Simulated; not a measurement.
# H_i (7-fold void) in MgB2C2 (Pnnm), charge +1

How does the lattice of MgB2C2 (Pnnm) respond to H_i (7-fold void) at charge +1, and which states lie at the filling edge? The model is a cell of 60 host atoms with 1 H put in.

Main program and level: unnamed code; plane-wave PAW DFT, PBEsol; relaxation and single points of a defect supercell at fixed charge in a uniform background.

### Step 1. Starting point

The cell holds 61 atoms: 12 Mg, 24 B, 24 C and 1 H. Its edges and angles: a = 8.528 Å, b = 8.528 Å, c = 8.298 Å, α = 90.0°, β = 90.0°, γ = 65.6°. It derives from MgB2C2 (space group Pnnm). Nearest the centre at fractional (0.770, 0.185, 0.168): H61 at 0.00 Å, C15 at 2.12 Å, B32 at 2.12 Å, C13 at 2.12 Å, B6 at 2.12 Å, B12 at 2.13 Å, C38 at 2.25 Å, C18 at 2.26 Å. The cell carries charge +1.

Coordinates:

```xyz
61
Lattice="4.6171 7.1705 0.0000 -4.6171 7.1705 0.0000 0.0000 0.0000 8.2978" Properties=species:S:1:pos:R:3 pbc="T T T"
Mg   -2.3086    3.5853    1.3830
Mg    2.3086    3.5853    1.3830
Mg    0.0000    0.0000    0.0000
Mg    0.0000    7.1705    0.0000
B    -0.5350    5.2316    1.3830
B    -0.5350   12.4022    1.3830
B     0.5350    1.9389    1.3830
B     0.5350    9.1095    1.3830
B    -1.7736    8.8169    0.0000
B     2.8435    8.8169    0.0000
B    -2.8435    5.5242    0.0000
B     1.7736    5.5242    0.0000
C    -0.9958    1.5834    1.3830
C    -0.9958    8.7539    1.3830
C     0.9958    5.5872    1.3830
C     0.9958   12.7577    1.3830
C    -1.3127    5.1686    0.0000
C     3.3044    5.1686    0.0000
C    -3.3044    9.1724    0.0000
C     1.3127    9.1724    0.0000
Mg   -2.3086    3.5853    4.1489
Mg    2.3086    3.5853    4.1489
Mg    0.0000    0.0000    2.7659
Mg    0.0000    7.1705    2.7659
B    -0.5350    5.2316    4.1489
B    -0.5350   12.4022    4.1489
B     0.5350    1.9389    4.1489
B     0.5350    9.1095    4.1489
B    -1.7736    8.8169    2.7659
B     2.8435    8.8169    2.7659
B    -2.8435    5.5242    2.7659
B     1.7736    5.5242    2.7659
C    -0.9958    1.5834    4.1489
C    -0.9958    8.7539    4.1489
C     0.9958    5.5872    4.1489
C     0.9958   12.7577    4.1489
C    -1.3127    5.1686    2.7659
C     3.3044    5.1686    2.7659
C    -3.3044    9.1724    2.7659
C     1.3127    9.1724    2.7659
Mg   -2.3086    3.5853    6.9148
Mg    2.3086    3.5853    6.9148
Mg    0.0000    0.0000    5.5318
Mg    0.0000    7.1705    5.5318
B    -0.5350    5.2316    6.9148
B    -0.5350   12.4022    6.9148
B     0.5350    1.9389    6.9148
B     0.5350    9.1095    6.9148
B    -1.7736    8.8169    5.5318
B     2.8435    8.8169    5.5318
B    -2.8435    5.5242    5.5318
B     1.7736    5.5242    5.5318
C    -0.9958    1.5834    6.9148
C    -0.9958    8.7539    6.9148
C     0.9958    5.5872    6.9148
C     0.9958   12.7577    6.9148
C    -1.3127    5.1686    5.5318
C     3.3044    5.1686    5.5318
C    -3.3044    9.1724    5.5318
C     1.3127    9.1724    5.5318
H     2.7017    6.8437    1.3918
```

Screening for the image-charge correction: ε∞ = (10.49, 6.47, 9.36), ε0 = (15.97, 10.30, 13.23), from a response run on this crystal (DFPT, PBEsol) at that run's own cell.

The cell's shortest repeat is 8.3 Å.

### Step 2. Relaxation, PBEsol

Random displacements of about 0.05 Å break the site symmetry at the start, so that the relaxation can reach a distorted minimum if there is one. Forces are taken at the zone centre alone. The cell holds 1 electron fewer than the neutral one, with a uniform background that keeps it neutral on the whole.

Contents of qp1.relax_smeared/input.yaml:

```yaml
crystal:
  lattice:
    - [4.61713647, 7.17054466, 0.0]
    - [-4.61713647, 7.17054466, 0.0]
    - [0.0, 0.0, 2.76592291]
  atoms:
    - { symbol: Mg, position: [0.0, 0.5, 0.5] }
    - { symbol: Mg, position: [0.5, 0.0, 0.5] }
    - { symbol: Mg, position: [0.0, 0.0, 0.0] }
    - { symbol: Mg, position: [0.5, 0.5, 0.0] }
    - { symbol: B, position: [0.30686821, 0.42273103, 0.5] }
    - { symbol: B, position: [0.80686821, 0.92273103, 0.5] }
    - { symbol: B, position: [0.19313179, 0.07726897, 0.5] }
    - { symbol: B, position: [0.69313179, 0.57726897, 0.5] }
    - { symbol: B, position: [0.42273103, 0.80686821, 0.0] }
    - { symbol: B, position: [0.92273103, 0.30686821, 0.0] }
    - { symbol: B, position: [0.07726897, 0.69313179, 0.0] }
    - { symbol: B, position: [0.57726897, 0.19313179, 0.0] }
    - { symbol: C, position: [0.002565, 0.21825059, 0.5] }
    - { symbol: C, position: [0.502565, 0.71825059, 0.5] }
    - { symbol: C, position: [0.497435, 0.28174941, 0.5] }
    - { symbol: C, position: [0.997435, 0.78174941, 0.5] }
    - { symbol: C, position: [0.21825059, 0.502565, 0.0] }
    - { symbol: C, position: [0.71825059, 0.002565, 0.0] }
    - { symbol: C, position: [0.28174941, 0.997435, 0.0] }
    - { symbol: C, position: [0.78174941, 0.497435, 0.0] }
  supercell: [1, 1, 3]
  defects:
    - { interstitial: { symbol: H, position: [0.769781, 0.184633, 0.167734] } }
total_charge: 1
basis:
  ecutwfc: 420
  xc_grid: 2
hamiltonian:
  xc: pbesol
  pseudopotentials: { kind: paw, paw: { folder: soft_1 }, xc_functional: pbe }
kpoints:
  mp_grid: { grid: [1, 1, 1] }
scf:
  occupations: { method: fermi_dirac, width: 0.01 }
  max_iter: 100
output:
  forces: true
  charged_corrections:
    epsilon: [10.49, 6.47, 9.36]
    static_epsilon: [15.97, 10.3, 13.23]
relax:
  f_tol: 0.01
  max_steps: 80
  random_displacement: { amplitude: 0.05, seed: 837 }
checkpoint:
  write: "../qp1.relax_smeared.run"
  compress: false
  write_wavefunctions: true
  write_every: 100000
```

Command:

```bash
dft run input.yaml --threads 4 --pin off --max-ram 7536MiB --backend cpu --events-out ev --progress --plain --runs-dir out
```

Numbers of over 12 decimals in the logs are rounded to 6 here.

The log of the run:

```text
[... repeated set-up lines and file paths are left out, and long positions are rounded to six places ...]
Engine: dft, aarch64-unknown-linux-gnu
Pseudopotentials: kind: paw
Pseudopotential: Mg, paw, valence charge 10, recommended cutoff 420 eV (normal), soft_1/Mg.paw
Pseudopotential: B, paw, valence charge 3, recommended cutoff 420 eV (normal), soft_1/B.paw
Pseudopotential: C, paw, valence charge 4, recommended cutoff 420 eV (normal), soft_1/C.paw
Pseudopotential: H, paw, valence charge 1, recommended cutoff 420 eV (normal), soft_1/H.paw
Functional definition: PBEsol
  exchange = pbesol_x
  correlation = pbesol_c
Crystal: 61 atoms, lattice volume = 549.435 Å³
Basis set: ecut = 420 eV, 10723 PW (Γ), exchange–correlation on 120×120×120 points (8 copies of the dense FFT grid, shifted against one another)
Bands: 205, of which v1, the nominal top of the filled ones, is band 144 counted from 1 (143 counted from 0)
Symmetry: 1 space group operations
k-points: 1
Non-local potential: Mg, projectors of the file, l = 0: 3, l = 1: 2, l = 2: 1
Non-local potential: B, projectors of the file, l = 0: 2, l = 1: 2, l = 2: 1
Non-local potential: C, projectors of the file, l = 0: 2, l = 1: 2, l = 2: 1
Non-local potential: H, projectors of the file, l = 0: 2, l = 1: 1
PAW form: soft (Blöchl's): semilocal exchange-correlation on the pseudo side does not see the compensation charge
PAW frozen core: Mg, regenerated for the run's functional, and the local potential with it (the file was generated under x = pbe(κ = 0.804, μ = 0.219515), c = pbe(β = 0.066725))
PAW frozen core: B, regenerated for the run's functional, and the local potential with it (the file was generated under x = pbe(κ = 0.804, μ = 0.219515), c = pbe(β = 0.066725))
PAW frozen core: C, regenerated for the run's functional, and the local potential with it (the file was generated under x = pbe(κ = 0.804, μ = 0.219515), c = pbe(β = 0.066725))
PAW one-centre angular grid: Mg, 110 points (default); XC on 64 Gauss nodes
PAW one-centre angular grid: B, 110 points (default); XC on 64 Gauss nodes
PAW one-centre angular grid: C, 110 points (default); XC on 64 Gauss nodes
PAW one-centre angular grid: H, 110 points (default); XC on 64 Gauss nodes
Initial density: superposition of atomic densities (chi_scale 0.1, normalization cell, long waves kept (reshape's long-wave potential 0.03 eV rms))
Initial wavefunctions: pseudopotential atomic-orbital guess
Functional: x = pbesol(κ = 0.804, μ = 0.123457), c = pbesol(β = 0.046)
SCF iter   1: F=—  HF=-32587.251056 eV  |F-HF|=—  |Δ(HF+E_count)|=         —  Δρ=1.12e-1  dr2=8.54e1  ethr=3.10e-3  ⟨swp⟩=7.0  Hψ=970  notcnv=0  defer=3
preconditioner: auto → Resta (q_TF=auto, 2.450 Å⁻¹)  ε∞=3.8  [insulator: Δε(μ)=2.701 eV  Ē_g=13.025 eV  σ=0.010 eV  W_gap=1.00  n_scr=148 (ndim 8)  ℏωp=22.0 eV  f_vac=0.000  D(μ)=0.00/eV (n_scr^D=0)  ε∞_Penn≈3.8]
SCF iter   2: F=—  HF=-32563.632558 eV  |F-HF|=—  |Δ(HF+E_count)|=    2.36e1  Δρ=5.00e-2  dr2=1.54e1  ethr=3.10e-3  ⟨swp⟩=3.0  Hψ=337  notcnv=0  defer=57
SCF iter   3: F=—  HF=-32558.352520 eV  |F-HF|=—  |Δ(HF+E_count)|=    5.28e0  Δρ=1.20e-2  dr2=1.14e0  ethr=3.10e-3  ⟨swp⟩=2.0  Hψ=335  notcnv=0  defer=57
SCF iter   4: F=—  HF=-32558.037076 eV  |F-HF|=—  |Δ(HF+E_count)|=   3.15e-1  Δρ=3.32e-3  dr2=8.65e-2  ethr=3.95e-4  ⟨swp⟩=2.0  Hψ=248  notcnv=0  defer=57
SCF iter   5: F=—  HF=-32558.036001 eV  |F-HF|=—  |Δ(HF+E_count)|=   1.07e-3  Δρ=9.18e-4  dr2=4.40e-3  ethr=3.00e-5  ⟨swp⟩=3.0  Hψ=268  notcnv=0  defer=57
SCF iter   6: F=—  HF=-32558.035375 eV  |F-HF|=—  |Δ(HF+E_count)|=   6.27e-4  Δρ=2.82e-4  dr2=5.44e-4  ethr=1.53e-6  ⟨swp⟩=2.0  Hψ=294  notcnv=0  defer=57
SCF iter   7: F=—  HF=-32558.035840 eV  |F-HF|=—  |Δ(HF+E_count)|=   4.65e-4  Δρ=6.41e-5  dr2=2.15e-5  ethr=1.89e-7  ⟨swp⟩=2.0  Hψ=272  notcnv=0  defer=57
SCF iter   8: F=-32558.035845 eV  HF=-32558.035845 eV  |F-HF|=3.85e-8  |Δ(HF+E_count)|=   4.91e-6  Δρ=1.62e-5  dr2=1.09e-6  ethr=8.68e-10  ⟨swp⟩=4.0  Hψ=623  notcnv=0
SCF 1 converged in 8 iterations: F = -32558.035845 eV  dr2 = 1.09e-6
  greatest PAW one-centre occupation: 1.000 electrons in one spin orbital (limit 2), on the Mg atom at site 1 (counted from 0), in its partial waves of l = 0
relax step   1: F+E_penalty+E_count = -32558.03584473 eV  Δ(F+E_penalty+E_count) = +0.000e0 eV  max|allowed force component| = 3.040e0 eV/Å  Δτ_max = 0.0000 Å  (8 SCF iters, dr2 threshold 2.50e-6 eV, accepted)
[... the SCF cycles and remarks between the steps are left out from here to the last step ...]
relax step   2: F+E_penalty+E_count = -32559.77218242 eV  Δ(F+E_penalty+E_count) = -1.736e0 eV  max|allowed force component| = 1.557e0 eV/Å  Δτ_max = 0.1951 Å  (5 SCF iters, dr2 threshold 1.00e-4 eV, accepted)
relax step   3: F+E_penalty+E_count = -32560.45232748 eV  Δ(F+E_penalty+E_count) = -6.801e-1 eV  max|allowed force component| = 6.513e-1 eV/Å  Δτ_max = 0.1937 Å  (5 SCF iters, dr2 threshold 1.00e-4 eV, accepted)
relax step   4: F+E_penalty+E_count = -32560.71680893 eV  Δ(F+E_penalty+E_count) = -2.645e-1 eV  max|allowed force component| = 1.173e0 eV/Å  Δτ_max = 0.1913 Å  (5 SCF iters, dr2 threshold 7.42e-5 eV, accepted)
relax step   5: F+E_penalty+E_count = -32561.12267303 eV  Δ(F+E_penalty+E_count) = -4.059e-1 eV  max|allowed force component| = 1.990e0 eV/Å  Δτ_max = 0.1959 Å  (5 SCF iters, dr2 threshold 1.00e-4 eV, accepted)
relax step   6: F+E_penalty+E_count = -32561.59296337 eV  Δ(F+E_penalty+E_count) = -4.703e-1 eV  max|allowed force component| = 1.279e0 eV/Å  Δτ_max = 0.1954 Å  (5 SCF iters, dr2 threshold 1.00e-4 eV, accepted)
relax step   7: F+E_penalty+E_count = -32561.54010380 eV  Δ(F+E_penalty+E_count) = +5.286e-2 eV  max|allowed force component| = 3.948e0 eV/Å  Δτ_max = 0.1944 Å  (5 SCF iters, dr2 threshold 1.00e-4 eV, rejected (line search))
relax step   8: F+E_penalty+E_count = -32561.72540619 eV  Δ(F+E_penalty+E_count) = -1.324e-1 eV  max|allowed force component| = 6.609e-1 eV/Å  Δτ_max = 0.0947 Å  (7 SCF iters, accepted)
relax step   9: F+E_penalty+E_count = -32561.77516635 eV  Δ(F+E_penalty+E_count) = -4.976e-2 eV  max|allowed force component| = 2.823e-1 eV/Å  Δτ_max = 0.1000 Å  (4 SCF iters, dr2 threshold 1.00e-4 eV, accepted)
relax step  10: F+E_penalty+E_count = -32561.79075968 eV  Δ(F+E_penalty+E_count) = -1.559e-2 eV  max|allowed force component| = 1.511e-1 eV/Å  Δτ_max = 0.1168 Å  (5 SCF iters, dr2 threshold 1.45e-5 eV, accepted)
relax step  11: F+E_penalty+E_count = -32561.79584211 eV  Δ(F+E_penalty+E_count) = -5.082e-3 eV  max|allowed force component| = 1.710e-2 eV/Å  Δτ_max = 0.0125 Å  (4 SCF iters, dr2 threshold 4.17e-6 eV, accepted)
relax step  12: F+E_penalty+E_count = -32561.79580246 eV  Δ(F+E_penalty+E_count) = +3.965e-5 eV  max|allowed force component| = 2.548e-2 eV/Å  Δτ_max = 0.0073 Å  (5 SCF iters, rejected (line search))
relax step  13: F+E_penalty+E_count = -32561.79584272 eV  Δ(F+E_penalty+E_count) = -6.139e-7 eV  max|allowed force component| = 1.728e-2 eV/Å  Δτ_max = 0.0000 Å  (5 SCF iters, accepted)
relax step  14: F+E_penalty+E_count = -32561.79580174 eV  Δ(F+E_penalty+E_count) = +4.098e-5 eV  max|allowed force component| = 2.591e-2 eV/Å  Δτ_max = 0.0074 Å  (5 SCF iters, rejected (line search))
SCF iter   1: F=—  HF=-32561.796043 eV  |F-HF|=—  |Δ(HF+E_count)|=         —  Δρ=2.60e-4  dr2=3.08e-4  ethr=7.53e-7  ⟨swp⟩=4.0  Hψ=437  notcnv=0  defer=54
SCF iter   2: F=—  HF=-32561.795997 eV  |F-HF|=—  |Δ(HF+E_count)|=   4.64e-5  Δρ=1.32e-4  dr2=6.52e-5  ethr=1.07e-7  ⟨swp⟩=2.0  Hψ=237  notcnv=0  defer=54
SCF iter   3: F=—  HF=-32561.796028 eV  |F-HF|=—  |Δ(HF+E_count)|=   3.10e-5  Δρ=1.72e-5  dr2=1.38e-6  ethr=2.26e-8  ⟨swp⟩=2.0  Hψ=283  notcnv=0  defer=54
SCF iter   4: F=—  HF=-32561.796028 eV  |F-HF|=—  |Δ(HF+E_count)|=   1.05e-7  Δρ=4.70e-6  dr2=1.09e-7  ethr=3.47e-11  ⟨swp⟩=5.0  Hψ=638  notcnv=0
SCF iter   5: F=-32561.796028 eV  HF=-32561.796028 eV  |F-HF|=3.93e-10  |Δ(HF+E_count)|=   9.36e-9  Δρ=1.13e-6  dr2=7.35e-9  ethr=3.47e-11  ⟨swp⟩=4.0  Hψ=503  notcnv=0
SCF 15 converged in 5 iterations: F = -32561.796028 eV  dr2 = 7.35e-9
relax step  15: F+E_penalty+E_count = -32561.79602792 eV  Δ(F+E_penalty+E_count) = -1.852e-4 eV  max|allowed force component| = 5.491e-3 eV/Å  Δτ_max = 0.0036 Å  (5 SCF iters, accepted)
NSCF: frozen V_eff on 1 k-points
the band table was solved once a step of the walk had ended and its energy, with any forces and stress, was formed, with the checks that follow a solve (901 applications of the Hamiltonian). They found nothing against the state; [...]
SCF converged after 5 iterations
Free energy (F): -32561.796028 eV
Harris-Foulkes:  -32561.796028 eV  (|F-HF|=3.93e-10)
Internal energy: -32561.796028 eV  (E = F + TS)
E sigma→0 (E₀):  -32561.796028 eV
Fermi energy:    8.803875 eV
--- Per-component energies (eV) ---
  E_band       = -3652.851244
  E_kinetic    = 4162.732223
  E_local      = -23544.212557  (includes V_loc(G=0)·N_el)
  E_nonlocal   = 3095.709926
  E_hartree    = 8059.362916
  E_xc         = -2238.409038
  E_vxc        = -2745.601171  (∫ρ·V_xc dr)
  E_paw        = -7576.251243  (= ΣΔE_a)
  E_vpaw       = -740.203294  (= ΣTr[D̂ρ^β])
  E_aug_tail   = -0.001927  (compensation charges beyond the density's cutoff)
  E_ewald      = -14522.292150
  E_core_change = 1.565821  (= ΣΔE_core)
  E_smearing   = -0.000000  (= −TS)
  E_closure    = 0.000000  (closes the sum)
  E_deformation_potential = 16.638255  (in the stress; not in F)
  Σ components = -32561.796028   (vs F -32561.796028, Δ=0.00e0)
--- Forces (eV/Å), atoms counted from 1 ---
  atom   1  Mg    -0.00206398    -0.00006617     0.00012009
  atom   2  Mg     0.00101425    -0.00049793     0.00036765
  atom   3  Mg    -0.00044457     0.00446466     0.00087775
  [... 2 atoms left out ...]
  atom   6  B     -0.00012961    -0.00549028    -0.00013221
  [... 5 atoms left out ...]
  atom  12  B      0.00042612    -0.00027217     0.00007922
  atom  13  C      0.00134801     0.00013221    -0.00164122
  [... 1 atom left out ...]
  atom  15  C      0.00150003     0.00042260    -0.00032860
  [... 2 atoms left out ...]
  atom  18  C      0.00104054     0.00215237    -0.00034634
  [... 4 atoms left out ...]
  atom  23  Mg     0.00228493     0.00246969    -0.00147886
  [... 8 atoms left out ...]
  atom  32  B      0.00080531    -0.00226649     0.00012645
  [... 5 atoms left out ...]
  atom  38  C     -0.00003568     0.00402815     0.00037747
  [... 22 atoms left out ...]
  atom  61  H      0.00341828    -0.00203837     0.00167115
  max |Σ_I F_I| component: 5.03e-5 eV/Å
--- Charged-cell corrections in eV (Makov–Payne, q = +1.000 e, ε = [15.970, 10.300, 13.230]) ---
  F (periodic)     = -32561.796028  (uncorrected; the corrections below are reported, never added to it)
  E_corr1          = +0.193788  (monopole, q²α_M/2ε̄L, of the cell on which ε is isotropic)
  F Makov-Payne    = -32561.602240  (F + E_corr1; no measured alignment; for a localised charge, not one spread in a band: unchecked)
  no potential alignment in this run, which stands beside a crystal: run the host's input off dft write-host-input, and read the two finished runs by dft place-levels (neither reads a slab, a wire or a sheet, whose cell leaves a vacuum)
--- Band table (eV) ---
  k-point 0: bands = ["-66.8309", "-66.8284", "-66.8078", "-66.6992", [... 197 left out ...] "16.9351", "16.9665", "17.0026", "17.0311"]
--- Relaxed structure (15 steps of the walk, 12 accepted, 0 SCFs on fresh bases) ---
  F+E_penalty+E_count = -32561.79602792 eV   max|allowed force component| = 5.491e-3 eV/Å
  atoms:
    - { symbol: Mg, position: [-0.007559, 0.510700, 0.166406] }
    - { symbol: Mg, position: [0.496279, 0.004608, 0.166401] }
    - { symbol: Mg, position: [0.007946, -0.012823, -0.006519] }
    [... 2 atoms left out ...]
    - { symbol: B, position: [0.804200, 0.925643, 0.166404] }
    [... 5 atoms left out ...]
    - { symbol: B, position: [0.573804, 0.195923, -0.000496] }
    - { symbol: C, position: [-0.013735, 0.212114, 0.166414] }
    [... 1 atom left out ...]
    - { symbol: C, position: [0.497046, 0.284509, 0.166405] }
    [... 2 atoms left out ...]
    - { symbol: C, position: [0.716235, 0.003450, -0.000110] }
    [... 4 atoms left out ...]
    - { symbol: Mg, position: [0.007813, -0.012684, 0.339338] }
    [... 8 atoms left out ...]
    - { symbol: B, position: [0.573813, 0.195920, 0.333301] }
    [... 5 atoms left out ...]
    - { symbol: C, position: [0.716218, 0.003421, 0.332920] }
    [... 22 atoms left out ...]
    - { symbol: H, position: [0.869022, 0.177412, 0.166259] }
```

Wall time 35 s (4 threads of Arm Neoverse V1, shared host); peak memory 0.64 GiB; 2.1 min of CPU time.

Relaxation path:

```
step  energy less that of the first step (eV)  largest force component (eV/Å)
   1                                   0.0000                          3.0397
   2                                  -1.7363                          1.5575
   3                                  -2.4165                          0.6513
   4                                  -2.6810                          1.1731
   5                                  -3.0868                          1.9902
   6                                  -3.5571                          1.2787
   7                                  -3.5043                          3.9483
   8                                  -3.6896                          0.6609
   9                                  -3.7393                          0.2823
  10                                  -3.7549                          0.1511
  11                                  -3.7600                          0.0171
  12                                  -3.7600                          0.0255
  13                                  -3.7600                          0.0173
  14                                  -3.7600                          0.0259
  15                                  -3.7602                          0.0055
```

Relaxation steps 7, 12, 14 were tried and not accepted.

The atoms that moved most (Å, from the sites as typed, ahead of the random displacement, the mean shift of all atoms taken out):

| atom | dx | dy | dz | length |
| --- | --- | --- | --- | --- |
| H61 | 0.496 | 0.661 | -0.010 | 0.826 |
| C13 | -0.043 | -0.160 | 0.000 | 0.165 |
| Mg3 | 0.100 | -0.034 | -0.052 | 0.118 |
| Mg23 | 0.099 | -0.034 | 0.052 | 0.117 |
| B7 | 0.036 | -0.098 | 0.000 | 0.105 |
| Mg1 | -0.080 | 0.024 | 0.000 | 0.084 |
| Mg43 | -0.048 | -0.024 | 0.000 | 0.054 |
| B30 | -0.022 | 0.011 | 0.045 | 0.051 |

The largest force component ends at 0.0055 eV/Å, within the tolerance of 0.01 eV/Å. The energy fell by 3.76 eV, counted from the randomly displaced start.

Neighbours of H61 at the end:

```csv
atom,distance (Å)
C13,1.154
B10,1.981
B30,1.983
Mg3,2.121
Mg23,2.122
B6,2.429
B7,2.496
C18,2.721
C38,2.723
```

Among the atoms that came to bonding distance: C13–H61 1.15 Å (from 2.12).

[end of part 1 of 2]

[Logs are printed without paths, hosts, clocks, repeated set-up lines and the standing remarks that a program may print on its own settings, such as how far it seeks lower states.]

[Hosts, paths, dates, database ids (printed as entryN), source tags and the programs' standing remarks are cut or masked in the printed files.]

[A defect's name tells the site on which it was built; relaxed atoms can leave that site.]

[For some hosts the program warned that the k-mesh of the response run may be too coarse for force constants and the static dielectric constant; such warnings are not shown here.]
